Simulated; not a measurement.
# ZrO2 (P2_1/c): the host for defect calculations, part 2 of 2

Aim: the runs on the perfect crystal ZrO2 (P2_1/c) that a defect calculation needs first.

Plane-wave PAW DFT, PBEsol; relaxation of the host's cell and atoms; PAW set soft_1 (the session's first sound run).

So far. Step 3 (Dielectric tensors of the host): The principal values of the electronic dielectric tensor are 5.00, 5.46 and 5.47. The principal values of the static dielectric tensor are 16.87, 21.49 and 23.57.

### Step 4. Defect free supercell relaxed in its symmetry

This cell, the one that will hold the defects, is built from the relaxed host. Its coarser k-points can move the atoms a little, so it is relaxed from the symmetric sites, as the reference for the test of stability.

This step: plane-wave PAW DFT, PBEsol; relaxation of the defect-free supercell in its symmetry; PAW set soft_1.

System of this step: ZrO2 (P2_1/c). The cell holds 96 atoms: 32 Zr and 64 O. Cell: a = 10.256 Å, b = 10.422 Å, c = 10.592 Å, α = 90.0°, β = 99.6°, γ = 90.0°.

Contents of pristine.symmetric/input.yaml:

```yaml
crystal:
  lattice:
    - [10.2558166326, 0.0, -0.0142250002]
    - [0.0, 10.4224558418, 0.0]
    - [-1.7533992534, 0.0, 10.4458632085]
  atoms:
    - { symbol: Zr, position: [0.3614241131, 0.478364186, 0.3952631657] }
    - { symbol: Zr, position: [0.3614241131, 0.271635814, 0.1452631656] }
    - { symbol: Zr, position: [0.1385758869, 0.228364186, 0.3547368343] }
    - { symbol: Zr, position: [0.1385758869, 0.021635814, 0.1047368344] }
    - { symbol: O, position: [0.0349890657, 0.0817622649, 0.4206735136] }
    - { symbol: O, position: [0.0349890657, 0.1682377351, 0.1706735136] }
    - { symbol: O, position: [0.2756693928, 0.1288590222, 0.0102436683] }
    - { symbol: O, position: [0.2243306072, 0.3788590222, 0.2397563318] }
    - { symbol: O, position: [0.2756693928, 0.1211409778, 0.2602436682] }
    - { symbol: O, position: [0.2243306072, 0.3711409778, 0.4897563318] }
    - { symbol: O, position: [0.4650109343, 0.3317622649, 0.3293264864] }
    - { symbol: O, position: [0.4650109343, 0.4182377351, 0.0793264864] }
    - { symbol: Zr, position: [0.3614241131, 0.478364186, 0.8952631656] }
    - { symbol: Zr, position: [0.3614241131, 0.271635814, 0.6452631656] }
    - { symbol: Zr, position: [0.1385758869, 0.228364186, 0.8547368343] }
    - { symbol: Zr, position: [0.1385758869, 0.021635814, 0.6047368344] }
    - { symbol: O, position: [0.0349890657, 0.0817622649, 0.9206735136] }
    - { symbol: O, position: [0.0349890657, 0.1682377351, 0.6706735135] }
    - { symbol: O, position: [0.2756693928, 0.1288590222, 0.5102436682] }
    - { symbol: O, position: [0.2243306072, 0.3788590222, 0.7397563318] }
    - { symbol: O, position: [0.2756693928, 0.1211409778, 0.7602436682] }
    - { symbol: O, position: [0.2243306072, 0.3711409778, 0.9897563318] }
    - { symbol: O, position: [0.4650109343, 0.3317622649, 0.8293264865] }
    - { symbol: O, position: [0.4650109343, 0.4182377351, 0.5793264864] }
    - { symbol: Zr, position: [0.3614241131, 0.978364186, 0.3952631657] }
    - { symbol: Zr, position: [0.3614241131, 0.771635814, 0.1452631656] }
    - { symbol: Zr, position: [0.1385758869, 0.728364186, 0.3547368343] }
    - { symbol: Zr, position: [0.1385758869, 0.521635814, 0.1047368344] }
    - { symbol: O, position: [0.0349890657, 0.5817622649, 0.4206735136] }
    - { symbol: O, position: [0.0349890657, 0.6682377351, 0.1706735136] }
[... 60 atom lines left out ...]
    - { symbol: O, position: [0.7756693928, 0.6288590222, 0.5102436682] }
    - { symbol: O, position: [0.7243306072, 0.8788590222, 0.7397563318] }
    - { symbol: O, position: [0.7756693928, 0.6211409778, 0.7602436682] }
    - { symbol: O, position: [0.7243306072, 0.8711409778, 0.9897563318] }
    - { symbol: O, position: [0.9650109343, 0.8317622649, 0.8293264865] }
    - { symbol: O, position: [0.9650109343, 0.9182377351, 0.5793264864] }
basis:
  ecutwfc: 420
  xc_grid: 2
hamiltonian:
  xc: pbesol
  pseudopotentials: { kind: paw, paw: { folder: soft_1 }, xc_functional: pbe }
kpoints:
  mp_grid: { grid: [1, 1, 1] }
scf:
  occupations: { method: fermi_dirac, width: 0.01 }
  max_iter: 100
  lower_state_search: "off"
output:
  forces: true
relax:
  f_tol: 0.015
  max_steps: 60
  escape_saddle: false
checkpoint:
  write: "../pristine.symmetric.run"
  compress: false
  write_wavefunctions: false
  write_every: 100000
```

Started as:

```sh
$ dft run input.yaml --threads 32 --pin off --max-ram 84787MiB --backend cuda --events-out ev --progress --plain --runs-dir out --max-vram 78GiB
```

Numbers of over 12 decimals in the logs are rounded to 6 here.

Output:

```text
[...]
device memory: the entry about to start is reckoned to put 3.7 GiB on a device that reports 171.8 GiB free (of which the cap on the GPU budget leaves the run 78.0 GiB)
GPU FFT provider: cuFFT
GPU libraries: cuBLAS 13.8.1, cuFFT 12.4.0, cuSOLVER 12.3.2
GPU matrix products: emulated (plane waves: as basis.precision tells), large ones in fixed point in workspaces of 1.00 GiB
Crystal: 96 atoms, lattice volume = 1116.307 Å³
Basis set: ecut = 420 eV, 21833 PW (Γ), exchange–correlation on 144×144×144 points (8 copies of the dense FFT grid, shifted against one another)
Bands: 480, of which v1, the nominal top of the filled ones, is band 384 counted from 1 (383 counted from 0)
Symmetry: 32 space group operations
[...]
k-points: 1
[...]
GPU buffer pool allocated for 373248 grid points (all kernels)
GPU transforms: local potential and band sums: pruned to the plane-wave sphere, on 72×72×72
[...]
SCF iter   1: F=—  HF=-168188.908416 eV  |Δ(HF+E_count)|=         —  Δρ=5.21e-2  dr2=2.77e1  Hψ=1729
[...]
SCF iter   9: F=-168185.457623 eV  HF=-168185.457623 eV  |Δ(HF+E_count)|=   1.11e-5  Δρ=4.83e-6  dr2=2.88e-7  Hψ=1438
SCF 1 converged in 9 iterations: F = -168185.457623 eV  dr2 = 2.88e-7
[...]
relax step   1: F+E_penalty+E_count = -168185.45762338 eV  Δ(F+E_penalty+E_count) = +0.000e0 eV  max|allowed force component| = 1.384e-2 eV/Å  Δτ_max = 0.0000 Å  (9 SCF iters, dr2 threshold 5.63e-6 eV, accepted)
[...]
SCF iter   3: F=-168185.457623 eV  HF=-168185.457623 eV  |Δ(HF+E_count)|=   1.15e-7  Δρ=2.12e-6  dr2=4.31e-8  Hψ=1252
SCF 2 converged in 3 iterations: F = -168185.457623 eV  dr2 = 4.31e-8
relax step   2: F+E_penalty+E_count = -168185.45762342 eV  Δ(F+E_penalty+E_count) = -3.848e-8 eV  max|allowed force component| = 1.384e-2 eV/Å  Δτ_max = 0.0000 Å  (3 SCF iters, accepted)
SCF converged after 3 iterations
Free energy (F): -168185.457623 eV
[...]
Internal energy: -168185.457623 eV  (E = F + TS)
E sigma→0 (E₀):  -168185.457623 eV
Fermi energy:    12.244474 eV
[...]
--- Forces (eV/Å), atoms counted from 1 ---
  atom   1  Zr     0.01168384    -0.01383824     0.00984168
  atom   2  Zr     0.01168384     0.01383824     0.00984168
  atom   3  Zr    -0.01168384    -0.01383824    -0.00984168
  atom   4  Zr    -0.01168384     0.01383824    -0.00984168
  atom   5  O      0.00043025    -0.00131157     0.01136325
  atom   6  O      0.00043025     0.00131157     0.01136325
  [... 90 more lines of this table ...]
  max |Σ_I F_I| component: 1.11e-17 eV/Å
--- Relaxed structure (2 steps of the walk, 2 accepted, 0 SCFs on fresh bases) ---
  F+E_penalty+E_count = -168185.45762342 eV   max|allowed force component| = 1.384e-2 eV/Å
  atoms:
    - { symbol: Zr, position: [0.3614241131, 0.478364, 0.395263] }
    - { symbol: Zr, position: [0.361424, 0.271635814, 0.145263] }
    - { symbol: Zr, position: [0.1385758869, 0.228364, 0.354737] }
    - { symbol: Zr, position: [0.138576, 0.021636, 0.104737] }
    - { symbol: O, position: [0.0349890657, 0.081762, 0.420674] }
    - { symbol: O, position: [0.0349890657, 0.168238, 0.170674] }
  [... 90 more lines of this table ...]
```

Run time: 1.7 s. Hardware: 1 × NVIDIA GB200 with 32 threads of Arm Neoverse V2, shared host; peak memory 1.1 GiB; 4.8 s of CPU time.

Hardly anything moved in the relaxation; the energy changed by under 0.2 meV an atom.

### Step 5. Defect free supercell relaxed from displaced atoms

This step: plane-wave PAW DFT, PBEsol; relaxation of the defect-free supercell from random displacements, a test of the host's stability; PAW set soft_1.

pristine.rattled/input.yaml, as its differences from pristine.symmetric/input.yaml of step 4:

```diff
@@ -59,6 +59,6 @@
   f_tol: 0.015
-  max_steps: 60
-  escape_saddle: false
+  max_steps: 120
+  random_displacement: { amplitude: 0.06, seed: 8021 }
 checkpoint:
-  write: "../pristine.symmetric.run"
+  write: "../pristine.rattled.run"
   compress: false
```

Output:

```text
[...]
Crystal: 96 atoms, lattice volume = 1116.307 Å³
Basis set: ecut = 420 eV, 21833 PW (Γ), exchange–correlation on 144×144×144 points (8 copies of the dense FFT grid, shifted against one another)
Bands: 480, of which v1, the nominal top of the filled ones, is band 384 counted from 1 (383 counted from 0)
Symmetry: 1 space group operations
k-points: 1
[...]
SCF iter   1: F=—  HF=-168186.864442 eV  |Δ(HF+E_count)|=         —  Δρ=5.30e-2  dr2=2.90e1  Hψ=1744
[...]
SCF iter   2: F=—  HF=-168184.059005 eV  |Δ(HF+E_count)|=    2.81e0  Δρ=3.11e-2  dr2=9.62e0  Hψ=781
[...]
SCF iter  10: F=-168182.878859 eV  HF=-168182.878859 eV  |Δ(HF+E_count)|=   2.06e-7  Δρ=7.04e-6  dr2=5.65e-7  Hψ=1445
SCF 1 converged in 10 iterations: F = -168182.878859 eV  dr2 = 5.65e-7
[...]
relax step   1: F+E_penalty+E_count = -168182.87885922 eV  Δ(F+E_penalty+E_count) = +0.000e0 eV  max|allowed force component| = 1.730e0 eV/Å  Δτ_max = 0.0000 Å  (10 SCF iters, dr2 threshold 5.63e-6 eV, accepted)
[...]
relax step   2: F+E_penalty+E_count = -168184.62060964 eV  Δ(F+E_penalty+E_count) = -1.742e0 eV  max|allowed force component| = 1.116e0 eV/Å  Δτ_max = 0.1252 Å  (6 SCF iters, dr2 threshold 1.00e-4 eV, accepted)
relax step   3: F+E_penalty+E_count = -168185.45674223 eV  Δ(F+E_penalty+E_count) = -8.361e-1 eV  max|allowed force component| = 3.619e-2 eV/Å  Δτ_max = 0.0905 Å  (5 SCF iters, dr2 threshold 7.78e-5 eV, accepted)
relax step   4: F+E_penalty+E_count = -168185.45676051 eV  Δ(F+E_penalty+E_count) = -1.828e-5 eV  max|allowed force component| = 3.610e-2 eV/Å  Δτ_max = 0.0000 Å  (5 SCF iters, accepted)
[...]
SCF iter   1: F=—  HF=-168185.455008 eV  |Δ(HF+E_count)|=         —  Δρ=4.49e-4  dr2=1.40e-3  Hψ=823
[...]
SCF iter   2: F=—  HF=-168185.454820 eV  |Δ(HF+E_count)|=   1.88e-4  Δρ=2.42e-4  dr2=3.94e-4  Hψ=552
[...]
SCF iter   7: F=-168185.458837 eV  HF=-168185.458837 eV  |Δ(HF+E_count)|=   1.55e-8  Δρ=8.60e-7  dr2=7.47e-9  Hψ=1124
SCF 5 converged in 7 iterations: F = -168185.458837 eV  dr2 = 7.47e-9
[...]
relax step   5: F+E_penalty+E_count = -168185.45883670 eV  Δ(F+E_penalty+E_count) = -2.076e-3 eV  max|allowed force component| = 5.051e-3 eV/Å  Δτ_max = 0.0086 Å  (7 SCF iters, accepted)
SCF converged after 7 iterations
Free energy (F): -168185.458837 eV
[...]
Internal energy: -168185.458837 eV  (E = F + TS)
E sigma→0 (E₀):  -168185.458837 eV
Fermi energy:    12.244698 eV
[...]
--- Forces (eV/Å), atoms counted from 1 ---
  atom   1  Zr    -0.00131546    -0.00008922     0.00102453
  atom   2  Zr    -0.00128654    -0.00039422     0.00166895
  atom   3  Zr     0.00071573    -0.00018251     0.00048686
  atom   4  Zr    -0.00021253    -0.00174330     0.00300548
  atom   5  O      0.00000014     0.00115070     0.00021631
  atom   6  O      0.00032460    -0.00051253    -0.00023337
  [... 90 more lines of this table ...]
  max |Σ_I F_I| component: 4.37e-5 eV/Å
--- Relaxed structure (5 steps of the walk, 5 accepted, 0 SCFs on fresh bases) ---
  F+E_penalty+E_count = -168185.45883670 eV   max|allowed force component| = 5.051e-3 eV/Å
  atoms:
    - { symbol: Zr, position: [0.361800, 0.477828, 0.395722] }
    - { symbol: Zr, position: [0.361804, 0.271386, 0.145719] }
    - { symbol: Zr, position: [0.138909, 0.227827, 0.355185] }
    - { symbol: Zr, position: [0.138918, 0.021399, 0.105174] }
    - { symbol: O, position: [0.035155, 0.081750, 0.421542] }
    - { symbol: O, position: [0.035151, 0.167460, 0.171556] }
  [... 90 more lines of this table ...]
```

It took 3.6 s on 1 × NVIDIA GB200 with 32 threads; peak memory 1.1 GiB; 13 s of CPU time.

Step by step:

| step | energy less that of the first step (eV) | largest force component (eV/Å) |
| --- | --- | --- |
| 1 | 0.0000 | 1.7305 |
| 2 | -1.7418 | 1.1160 |
| 3 | -2.5779 | 0.0362 |
| 4 | -2.5779 | 0.0361 |
| 5 | -2.5800 | 0.0051 |

The relaxation ends 27 meV an atom lower than the displaced start, with a largest force component of 0.0051 eV/Å.

### Step 6. Host on a dense mesh

This step: plane-wave PAW DFT, PBEsol; single point of the defect-free host, a test of the k-point sampling; PAW set soft_1.

System of this step: ZrO2 (P2_1/c). It takes space group P2_1/c (No. 14, monoclinic). Conventional cell: a = 5.128 Å, b = 5.211 Å, c = 5.296 Å, α = 90.00°, β = 99.61°, γ = 90.00°. Nearest to Zr lie 7 O at 2.05 to 2.25 Å. O has 3 Zr at 2.05 to 2.15 Å nearest. O has 4 Zr at 2.15 to 2.25 Å nearest. Farther neighbours and most contacts between anions are not listed.

Contents of dense/input.yaml:

```yaml
crystal:
  lattice:
    - [5.1279083163, 0.0, -0.0071125001]
    - [0.0, 5.2112279209, 0.0]
    - [-0.8766996267, 0.0, 5.2229316043]
  atoms:
    - { symbol: Zr, position: [0.7228482262, 0.956728372, 0.7905263313] }
    - { symbol: Zr, position: [0.7228482262, 0.543271628, 0.2905263313] }
    - { symbol: Zr, position: [0.2771517738, 0.456728372, 0.7094736687] }
    - { symbol: Zr, position: [0.2771517738, 0.043271628, 0.2094736687] }
    - { symbol: O, position: [0.0699781314, 0.1635245298, 0.8413470271] }
    - { symbol: O, position: [0.0699781314, 0.3364754702, 0.3413470271] }
    - { symbol: O, position: [0.5513387855, 0.2577180443, 0.0204873365] }
    - { symbol: O, position: [0.4486612145, 0.7577180443, 0.4795126635] }
    - { symbol: O, position: [0.5513387855, 0.2422819557, 0.5204873365] }
    - { symbol: O, position: [0.4486612145, 0.7422819557, 0.9795126635] }
    - { symbol: O, position: [0.9300218686, 0.6635245298, 0.6586529729] }
    - { symbol: O, position: [0.9300218686, 0.8364754702, 0.1586529729] }
basis:
  ecutwfc: 420
  xc_grid: 2
hamiltonian:
  xc: pbesol
  pseudopotentials: { kind: paw, paw: { folder: soft_1 }, xc_functional: pbe }
kpoints:
  mp_grid: { grid: [6, 6, 6] }
scf:
  occupations: { method: fermi_dirac, width: 0.01 }
  max_iter: 100
  lower_state_search: "off"
checkpoint:
  write: "../dense.run"
  compress: false
  write_wavefunctions: false
  write_every: 100000
```

Output:

```text
[...]
GPU FFT provider: cuFFT
GPU libraries: cuBLAS 13.8.1, cuFFT 12.4.0, cuSOLVER 12.3.2
[...]
Crystal: 12 atoms, lattice volume = 139.538 Å³
Basis set: ecut = 420 eV, 2735 PW (Γ), exchange–correlation on 72×72×72 points (8 copies of the dense FFT grid, shifted against one another)
Bands: 60, of which v1, the nominal top of the filled ones, is band 48 counted from 1 (47 counted from 0)
Symmetry: 4 space group operations
[...]
k-points: 80 of 216
[...]
GPU buffer pool allocated for 46656 grid points (all kernels)
[...]
SCF iter   1: F=—  HF=-21023.644070 eV  |Δ(HF+E_count)|=         —  Δρ=5.20e-2  dr2=3.43e0  Hψ=17641
[...]
SCF iter   9: F=-21023.217648 eV  HF=-21023.217648 eV  |Δ(HF+E_count)|=   1.36e-6  Δρ=4.48e-6  dr2=3.27e-8  Hψ=13022
SCF 1 converged in 9 iterations: F = -21023.217648 eV  dr2 = 3.27e-8
[...]
SCF converged after 9 iterations
Free energy (F): -21023.217648 eV
[...]
Internal energy: -21023.217648 eV  (E = F + TS)
E sigma→0 (E₀):  -21023.217648 eV
Fermi energy:    12.242516 eV
[...]
```

Wall time 1.4 s (1 × NVIDIA GB200 with 32 threads); peak memory 0.95 GiB.

### Step 7. Defect free supercell at the zone centre

The supercell is run at the zone centre, to see how far that sampling misses the dense mesh.

System of this step: ZrO2 (P2_1/c). The cell holds 96 atoms: 32 Zr and 64 O. Its edges and angles: a = 10.256 Å, b = 10.422 Å, c = 10.592 Å, α = 90.0°, β = 99.6°, γ = 90.0°.

pristine.sampling_gamma/input.yaml, as its differences from pristine.rattled/input.yaml of step 5:

```diff
@@ -55,10 +55,4 @@
   lower_state_search: "off"
-output:
-  forces: true
-relax:
-  f_tol: 0.015
-  max_steps: 120
-  random_displacement: { amplitude: 0.06, seed: 8021 }
 checkpoint:
-  write: "../pristine.rattled.run"
+  write: "../pristine.sampling_gamma.run"
   compress: false
```

Output:

```text
[...]
GPU FFT provider: cuFFT
GPU libraries: cuBLAS 13.8.1, cuFFT 12.4.0, cuSOLVER 12.3.2
[...]
Crystal: 96 atoms, lattice volume = 1116.307 Å³
Basis set: ecut = 420 eV, 21833 PW (Γ), exchange–correlation on 144×144×144 points (8 copies of the dense FFT grid, shifted against one another)
Bands: 480, of which v1, the nominal top of the filled ones, is band 384 counted from 1 (383 counted from 0)
Symmetry: 32 space group operations
[...]
k-points: 1
[...]
GPU buffer pool allocated for 373248 grid points (all kernels)
[...]
SCF iter   1: F=—  HF=-168188.908422 eV  |Δ(HF+E_count)|=         —  Δρ=5.21e-2  dr2=2.77e1  Hψ=1729
[...]
SCF iter  10: F=-168185.457623 eV  HF=-168185.457623 eV  |Δ(HF+E_count)|=   2.63e-7  Δρ=8.47e-7  dr2=8.34e-9  Hψ=1172
SCF 1 converged in 10 iterations: F = -168185.457623 eV  dr2 = 8.34e-9
[...]
SCF converged after 10 iterations
Free energy (F): -168185.457623 eV
[...]
Internal energy: -168185.457623 eV  (E = F + TS)
E sigma→0 (E₀):  -168185.457623 eV
Fermi energy:    12.244472 eV
[...]
```

Elapsed: 1.4 s, on 1 × NVIDIA GB200 with 32 threads; peak memory 1.1 GiB.

### Step 8. Summary of results

- primitive cell vectors, lengths: 5.128, 5.211, 5.296 Å
- electronic dielectric constant: principal values (5.00, 5.46, 5.47)
- static dielectric constant: principal values (16.87, 21.49, 23.57)
- gap on the k-mesh of the response run (PBEsol): 3.63 eV
- supercell relaxed in its symmetry less the displaced and relaxed one: 0.001 eV
- energy an atom at the zone centre alone less that on the dense mesh: 0.003 eV

In words: Step 5: The energy fell by 2.580 eV from the randomly displaced start; against the sites as typed, O42 ends farthest off, by 0.01 Å, once the mean shift is taken out. The displaced cell ends within 0.01 eV of the symmetric one relaxed in its symmetry, so no lower structure shows in this supercell. The k-mesh can miss the band edges, so this gap is an upper bound at this level. All at zero temperature.

[Logs are printed without paths, hosts, clocks, repeated set-up lines and the standing remarks that a program may print on its own settings, such as how far it seeks lower states.]

[Hosts, paths, dates, database ids (printed as entryN), source tags and the programs' standing remarks are cut or masked in the printed files.]

[Runs of the host that timed out are not shown.]

[For some hosts the program warned that the k-mesh of the response run may be too coarse for force constants and the static dielectric constant; such warnings are not always shown.]
